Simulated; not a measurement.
# Simulated XPS, UPS and emission spectra of NaNO3, part 5 of 5

Aim: the valence spectrum of NaNO3 from He I to hard X-rays, and which orbitals make each feature.

DFT, LDA, plane-wave PAW, default files, scalar-relativistic (the session's first sound run).

So far. Step 5 (Another set of PAW files): The gap on the path, least direct gap on the path and gap on the k-mesh move by 0.03 eV at most against the base run, so this change doesn't matter for them. Step 7 (Other settings): The gap on the k-mesh moves by 0.03 eV at most against the base run, so this change doesn't matter for them.

## (8) Other settings

This step: DFT, LDA, plane-wave PAW, default files, scalar-relativistic; changed: crystal.symmetry = {"detect": false}, scf.algorithm = "direct_min", hamiltonian.pseudopotentials = {"kind": "nc"}.

Other settings are tried.

The input, input.yaml:

```yaml
crystal:
  lattice:
    - [2.5034634126, 1.4453752752, 2.8604419262]
    - [-2.5034634126, 1.4453752752, 2.8604419262]
    - [0.0, -2.8907505503, 2.8604419262]
  atoms:
    - { symbol: Na, position: [0.0, 0.0, 0.0] }
    - { symbol: O, position: [0.75143174, 0.24856826, 0.5] }
    - { symbol: O, position: [0.24856826, 0.5, 0.75143174] }
    - { symbol: O, position: [0.5, 0.75143174, 0.24856826] }
    - { symbol: "N", position: [0.5, 0.5, 0.5] }
  symmetry: { detect: false }
kpoints:
  mp_grid: { grid: [6, 6, 6] }
scf:
  occupations: { method: fermi_dirac, width: 0.02 }
  n_extra_bands: 14
  algorithm: direct_min
hamiltonian:
  xc: lda
  pseudopotentials: { kind: nc }
output:
  forces: true
  stress: true
  dos:
    projected: true
    de: 0.05
    e_range: [-36, 12]
    nscf_kmesh: { grid: [12, 12, 12] }
```

The run is started by

```bash
$ dft run input.yaml --threads 2 --pin off --max-ram 4096MiB --backend cpu --events-out ev --progress --plain --runs-dir out
```

Output:

```text
scf.n_extra_bands = 14 over 16 filled bands (N_el = 32.0): the run solves 30 bands
Engine: dft, aarch64-unknown-linux-gnu
Pseudopotentials: kind: nc
Pseudopotential: Na, nc, valence charge 9, recommended cutoff 1197.300995 eV (normal), Na.nc.paw (PseudoDojo's, or run here from an input of PseudoDojo's: the run reads no file of this project's for it)
Pseudopotential: O, nc, valence charge 6, recommended cutoff 1142.878222 eV (normal), O.nc.paw (PseudoDojo's, or run here from an input of PseudoDojo's: the run reads no file of this project's for it)
Pseudopotential: N, nc, valence charge 5, recommended cutoff 1142.878222 eV (normal), N.nc.paw (PseudoDojo's, or run here from an input of PseudoDojo's: the run reads no file of this project's for it)
Functional definition: SPW92
  exchange = slater_x
  correlation = pw_c
Crystal: 5 atoms, lattice volume = 62.102 Å³
Basis set: ecut = 1197.300995 eV, 5837 PW (Γ)
Bands: 30, of which v1, the nominal top of the filled ones, is band 16 counted from 1 (15 counted from 0)
Symmetry: 1 space group operations
k-points: 112 of 216 (time reversal used)
Non-local potential: Na, projectors of the file, l = 0: 2, l = 1: 2
Non-local potential: O, projectors of the file, l = 0: 2, l = 1: 2, l = 2: 1
Non-local potential: N, projectors of the file, l = 0: 2, l = 1: 2
Initial density: superposition of atomic densities (chi_scale 0.1, normalization cell, long waves kept (reshape's long-wave potential 0.01 eV rms))
Initial wavefunctions: pseudopotential atomic-orbital guess
Functional: x = slater, c = lda
iter 1 solved again at ethr=3.80e-2 eV; its pass at ethr=1.00e-1 eV (dr2=1.22e1 eV) is discarded
SCF iter   1: F=—  HF=-2873.594016 eV  |F-HF|=—  |Δ(HF+E_count)|=         —  Δρ=1.48e-1  dr2=1.22e1  ethr=3.80e-2  ⟨swp⟩=2.0  Hψ=19594  notcnv=0
preconditioner: auto → none  [insulator: Δε(μ)=4.828 eV  Ē_g=21.275 eV  σ=0.020 eV  W_gap=1.00  n_scr=14 (ndim 8)  ℏωp=23.1 eV  f_vac=0.023  D(μ)=0.00/eV (n_scr^D=0)  ε∞_Penn≈2.2]
iter 2 solved again at ethr=3.76e-3 eV; its pass at ethr=3.80e-2 eV (dr2=1.20e0 eV) is discarded
SCF iter   2: F=—  HF=-2869.336682 eV  |F-HF|=—  |Δ(HF+E_count)|=    4.26e0  Δρ=6.31e-2  dr2=1.21e0  ethr=3.76e-3  ⟨swp⟩=2.0  Hψ=16157  notcnv=0
SCF iter   3: F=—  HF=-2868.880001 eV  |F-HF|=—  |Δ(HF+E_count)|=   4.57e-1  Δρ=8.74e-3  dr2=2.51e-2  ethr=3.76e-3  ⟨swp⟩=3.1  Hψ=7842  notcnv=0
SCF iter   4: F=—  HF=-2868.871932 eV  |F-HF|=—  |Δ(HF+E_count)|=   8.07e-3  Δρ=9.46e-4  dr2=3.47e-4  ethr=7.85e-5  ⟨swp⟩=3.4  Hψ=8013  notcnv=0  defer=12
SCF iter   5: F=—  HF=-2868.871804 eV  |F-HF|=—  |Δ(HF+E_count)|=   1.28e-4  Δρ=6.96e-5  dr2=1.36e-6  ethr=1.08e-6  ⟨swp⟩=2.0  Hψ=5434  notcnv=0  defer=3
SCF iter   6: F=-2868.871804 eV  HF=-2868.871804 eV  |F-HF|=1.43e-8  |Δ(HF+E_count)|=   5.85e-7  Δρ=8.93e-6  dr2=2.32e-8  ethr=4.25e-9  ⟨swp⟩=3.0  Hψ=6842  notcnv=0  defer=3
SCF 1 converged in 6 iterations: F = -2868.871804 eV  dr2 = 2.32e-8
  Residual-converged pass: ⟨swp⟩=3.8  Hψ=7175  notcnv=0  max |occ|·‖R‖ = 6.7e-6 eV (tolerance 6.7e-6 eV)  dr2=2.18e-8  max |Δocc| = 0.0e0
NSCF: frozen V_eff on 868 k-points
```

Elapsed: 3 min, on 2 threads of Arm Neoverse V2, shared host; peak memory 3.1 GiB.

The run was cut off at the time limit after its SCF cycle had converged; no result of it is taken.

## (9) Summary of results

```json
{
 "least gap on the mesh and the path": "2.77 eV",
 "strongest listed peak within 13 eV of the zero, at 1486.7 eV": "7.1 eV binding, mostly O 2s",
 "strongest listed peak within 13 eV of the zero, at 21.2 eV": "2.1 eV binding, mostly O 2p",
 "LDA (18 s on 2 threads)": "gap 2.77 eV, highest Al Kα peak within 13 eV at 7.1 eV (O 2s)",
 "r²SCAN (32 s on 2 threads)": "gap 3.44 eV, highest Al Kα peak within 13 eV at 7.3 eV (O 2s)",
 "PBEsol (19 s on 2 threads)": "gap 2.88 eV, highest Al Kα peak within 13 eV at 7.2 eV (O 2s)",
 "another set of paw files (94 s on 2 threads)": "gap 2.74 eV, highest Al Kα peak within 13 eV at 7.1 eV (O 2s)",
 "volume × 0.92 (20 s on 2 threads)": "gap 2.96 eV, highest Al Kα peak within 13 eV at 7.3 eV (O 2s)",
 "other settings (28 s on 2 threads)": "gap 2.81 eV, highest Al Kα peak within 13 eV at 7.1 eV (O 2s)"
}
```

What this shows: NaNO3 is an insulator or semiconductor at the base level (gap 2.77 eV), and its valence spectrum changes with photon energy as the shells' cross sections do. At 1486.7 eV the valence spectrum has its highest listed peaks within 13 eV at 2.1 eV (O 2p), 7.1 eV (O 2s) and 9.2 eV (O 2s), and the deeper Na 2p line at 20.5 eV is higher still (without the spin–orbit splitting that a measurement shows). The shell named is the one with most of the intensity, cross sections included, not always the one with most states there. In the main run, from 1486.7 eV towards hard X-rays the O 2s share grows by 25 points, as its cross section falls more slowly with photon energy than those of the shells it gains on. With r²SCAN, the gap on the path moves from 2.78 to 3.44 eV. With PBEsol, the gap on the path moves from 2.78 to 2.88 eV. With potentials jth, the gap on the path moves from 2.78 to 2.74 eV. With volume scaled by 0.92, the gap on the path moves from 2.78 to 2.96 eV. At 21.2 eV the area is led by O 2p (100 %), at 9251.7 eV by O 2s (79 %), a shell that the model's window at 21.2 eV leaves out. Kohn–Sham levels aren't quasiparticle energies, so peak positions are approximate. Each run has its own recipe for the spectra (widths, photon energies, in some runs the light), so peak heights and places can differ between runs for that reason too. The structure comes from a computed Materials Project entry, not from a measurement. Semilocal Kohn–Sham gaps are too small as a rule. In the run with a shifted k-mesh the zero is that mesh's highest filled level, which can lie under the true valence top, so its peaks and gap are displaced by that amount.

[Logs are printed without paths, hosts, clocks, repeated set-up lines and the standing remarks that a program may print on its own settings, such as how far it seeks lower states.]

[Hosts, paths, dates, database ids (printed as entryN), source tags and the programs' standing remarks are cut or masked in the printed files.]

[Maps of the electrostatic potential energy from the program leave out the sawtooth potential of an applied field or a dipole correction, so their vacuum need not be flat; work functions include it.]

[Peak lists hold at most the 14 tallest peaks of each spectrum; further lines can be left out.]
